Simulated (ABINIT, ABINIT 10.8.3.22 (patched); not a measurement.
# Be2C (Fm-3m): changed settings of a GW run in ABINIT

Aim: change inputs of a GW run on Be2C (Fm-3m) and see what moves.

Main program and level: ABINIT 10.8.3.22 (patched build); PBE and many-body steps on it, plane waves.

Most raw output is cut from this account.

The database entry behind the starting cell differs from later determinations by our own check (0.1 to 0.3 % short, probably kX units), so it need not match the best structure at ambient conditions.

## (1) The starting structure

The structure is cubic, space group Fm-3m (No. 225). The conventional cell has a = 4.330 Å, b = 4.330 Å, c = 4.330 Å, α = 90.00°, β = 90.00°, γ = 90.00°. Nearest to Be lie 4 C at 1.87 Å. C has 8 Be at 1.87 Å nearest. Farther neighbours are not listed.

The cell and positions come from the Crystallography Open Database and are kept as given unless a step says otherwise.

## (2) Screening, 4×4×4 mesh, 18 bands, screening to 108.8 eV

This step: ABINIT 10.8.3.22 (patched build); RPA screening on PBE, plane waves, norm-conserving pseudopotentials.

The RPA dielectric matrix is built and inverted for each q.

run.abi

```
acell 3*1.0 Angstrom
rprim 
  -0.000000000000 2.165000000000 2.165000000000
  2.165000000000 -0.000000000000 2.165000000000
  2.165000000000 2.165000000000 -0.000000000000
ntypat 2
znucl 4 6
natom 3
typat 1 1 2
xred 
  0.250000000000 0.250000000000 0.250000000000
  0.750000000000 0.750000000000 0.750000000000
  0.000000000000 0.000000000000 0.000000000000
pp_dirpath "pseudos"
pseudos "Be.upf, C.upf"
ecut 38
ngkpt 4 4 4
nshiftk 1
shiftk 0 0 0
kptopt 1
chksymbreak 0
istwfk *1
occopt 1
irdwfk 1
optdriver 3
nband 18
ecuteps 4
inclvkb 2
awtr 1
symchi 1
indata_prefix "in"
outdata_prefix "out"
tmpdata_prefix "tmp"
```

Run with:

```console
$ abinit run.abi > log
```

Wall time 3.2 s (1 MPI rank of Intel Xeon Platinum 8375C at 2.90GHz (Ice Lake), shared host); peak memory 0.1 GiB.

This step gave:

* ε∞ with local fields, on this mesh, along the program's q direction: 8.228
* the same without local fields: 8.999
* plasma frequency: 28.55 eV
* plane waves in the screening matrix: 59

Local fields lower ε∞ by 9 %. On a Γ-centred mesh this coarse the value itself is usually too large, while a short band sum pulls it down.

## (3) Base

The self-energy is evaluated for the states that the input lists, and the levels follow from it, in one-shot runs by the linearised quasiparticle equation.

This step: G0W0 on PBE, plane waves, norm-conserving pseudopotentials.

run.abi, as its differences from that of step 2:

```diff
@@ -24,8 +24,17 @@
 irdwfk 1
-optdriver 3
+optdriver 4
 nband 18
+gwcalctyp 0
+ecutsigx 38
+symsigma 1
+nkptgw 2
+kptgw 
+  0.0000000000 0.0000000000 0.0000000000
+  0.5000000000 0.5000000000 0.0000000000
+bdgw 
+  4 9
+  5 8
 ecuteps 4
-inclvkb 2
-awtr 1
-symchi 1
+irdscr 1
+ppmodel 1
 indata_prefix "in"
```

Run with:

```console
$ abinit run.abi > log
```

It took 2.2 s on 1 MPI rank; peak memory 0.12 GiB.

This step gave:

```
G0W0 gap on the points computed              : 1.597 eV
starting gap on the mesh                     : 1.174 eV
k of the valence top                         : 0, 0, 0
k of the conduction bottom                   : 0.5, 0.5, 0
Z at the valence top                         : 0.81
Z at the conduction bottom                   : 0.831
least direct G0W0 gap on the computed points : 5.15 eV
```

The gap on the mesh goes from 1.17 eV to 1.60 eV, a correction of +0.42 eV.

## (4) No symmetry in the self-energy

run.abi, as its differences from that of step 3:

```diff
@@ -28,3 +28,3 @@
 ecutsigx 38
-symsigma 1
+symsigma 0
 nkptgw 2
```

Run with:

```console
$ abinit run.abi > log
```

The job ended after 6 s (1 MPI rank; peak memory 0.13 GiB).

This step gave:

* G0W0 gap on the points computed: 1.594 eV
* starting gap on the mesh: 1.174 eV
* k of the valence top: 0, 0, 0
* k of the conduction bottom: 0.5, 0.5, 0
* Z at the valence top: 0.81
* Z at the conduction bottom: 0.831
* least direct G0W0 gap on the computed points: 5.146 eV

Against G0W0 in ABINIT (4×4×4 mesh, 18 bands, screening to 108.8 eV, Godby-Needs plasmon pole), the gap moves by −0.003 eV.

## (5) Smaller part of the screening matrix

run.abi, as its differences from that of step 4:

```diff
@@ -28,3 +28,3 @@
 ecutsigx 38
-symsigma 0
+symsigma 1
 nkptgw 2
@@ -36,3 +36,3 @@
   5 8
-ecuteps 4
+ecuteps 1
 irdscr 1
```

Run with:

```console
$ abinit run.abi > log
```

Elapsed: 1.9 s, on 1 MPI rank; peak memory 0.12 GiB.

Numbers from this step:

```yaml
g0w0_gap_on_the_points_computed: 1.572 eV
starting_gap_on_the_mesh: 1.174 eV
k_of_the_valence_top: 0, 0, 0
k_of_the_conduction_bottom: 0.5, 0.5, 0
z_at_the_valence_top: 0.836
z_at_the_conduction_bottom: 0.844
least_direct_g0w0_gap_on_the_computed_points: 5.213 eV
```

## (6) Scissors in G

run.abi, as its differences from that of step 5:

```diff
@@ -36,5 +36,6 @@
   5 8
-ecuteps 1
+ecuteps 4
 irdscr 1
 ppmodel 1
+mbpt_sciss 1.0 eV
 indata_prefix "in"
```

Run with:

```console
$ abinit run.abi > log
```

Run time: 2.2 s. Hardware: 1 MPI rank; peak memory 0.12 GiB.

This step gave:

```yaml
g0w0_gap_on_the_points_computed: 1.689 eV
starting_gap_on_the_mesh: 1.174 eV
k_of_the_valence_top: 0, 0, 0
k_of_the_conduction_bottom: 0.5, 0.5, 0
z_at_the_valence_top: 0.812
z_at_the_conduction_bottom: 0.833
least_direct_g0w0_gap_on_the_computed_points: 5.247 eV
```

## (7) Screening cutoff above the file's

run.abi, as its differences from that of step 6:

```diff
@@ -36,6 +36,5 @@
   5 8
-ecuteps 4
+ecuteps 16
 irdscr 1
 ppmodel 1
-mbpt_sciss 1.0 eV
 indata_prefix "in"
```

Run with:

```console
$ abinit run.abi > log
```

Wall time 2.2 s (1 MPI rank); peak memory 0.13 GiB.

The run ended normally, though the input holds a fault or crude settings.

The fault put into this input: screening cutoff above the file's. It printed a gap of 1.60 eV, the value of the sound run: the program fell back on what its files hold, so an unchanged gap is no proof of convergence.

## (8) The runs together

Times are wall times on 1 MPI rank of Intel Xeon Platinum 8375C at 2.90GHz (Ice Lake), shared host, good to a factor of about two. A run's time includes the screening step that it read.

```csv
run,mesh,bands,screening cutoff (eV),DFT gap (eV),gap on the mesh (eV),direct (eV),ε∞ used,time
base,4×4×4,18,108.8,1.174,1.597,5.150,8.23,5.4 s
no symmetry in the self-energy,4×4×4,18,108.8,1.174,1.594,5.146,8.23,9.2 s
smaller part of the screening matrix,4×4×4,18,27.2,1.174,1.572,5.213,8.23,5.1 s
scissors in G,4×4×4,18,108.8,1.174,1.689,5.247,8.23,5.4 s
```

## (9) Summary of results

```
base                                 : 1.597 eV
no symmetry in the self-energy       : 1.594 eV
smaller part of the screening matrix : 1.572 eV
scissors in G                        : 1.689 eV
known limits                         : not at the basis limit; coarse k mesh
```

What this shows: No symmetry in the self-energy: −0.003 eV against base (keys changed: symsigma). Smaller part of the screening matrix: −0.025 eV against base (keys changed: ecuteps). Scissors in G: +0.092 eV against base (keys changed: mbpt_sciss). Bands and cutoff are finite, so the gap is not at the basis limit. The miss can reach some tenths of an eV and take either sign; the mesh is an error of its own. In the G0W0 runs levels were corrected at 2 k points alone, so a gap called «on the mesh» is the least over those, and an edge elsewhere would be missed. The 4×4×4 mesh is coarse for this cell, which bears on the long-range parts of exchange and screening.

[Paths, hosts, dates, memory and timing lines, banners, echoed tables and standing remarks are left out of the program output.]

[Logs are printed without paths, hosts, clocks, repeated set-up lines and the standing remarks that a program may print on its own settings, such as how far it seeks lower states.]

[Runs of the session that timed out or met a known fault of the program may be left out.]

[Hosts, paths, dates, database ids (printed as entryN), source tags and the programs' standing remarks are cut or masked in the printed files.]

[G0W0 gaps are taken among the corrected bands and points alone; a level outside them can change the order at an edge.]

[Where the unnamed code stands beside ABINIT at settings called matched, ABINIT's density can come from a denser mesh and the files from another edition; pairs whose starting gaps differed by over 0.03 eV were left out, so agreement reads better than it is.]
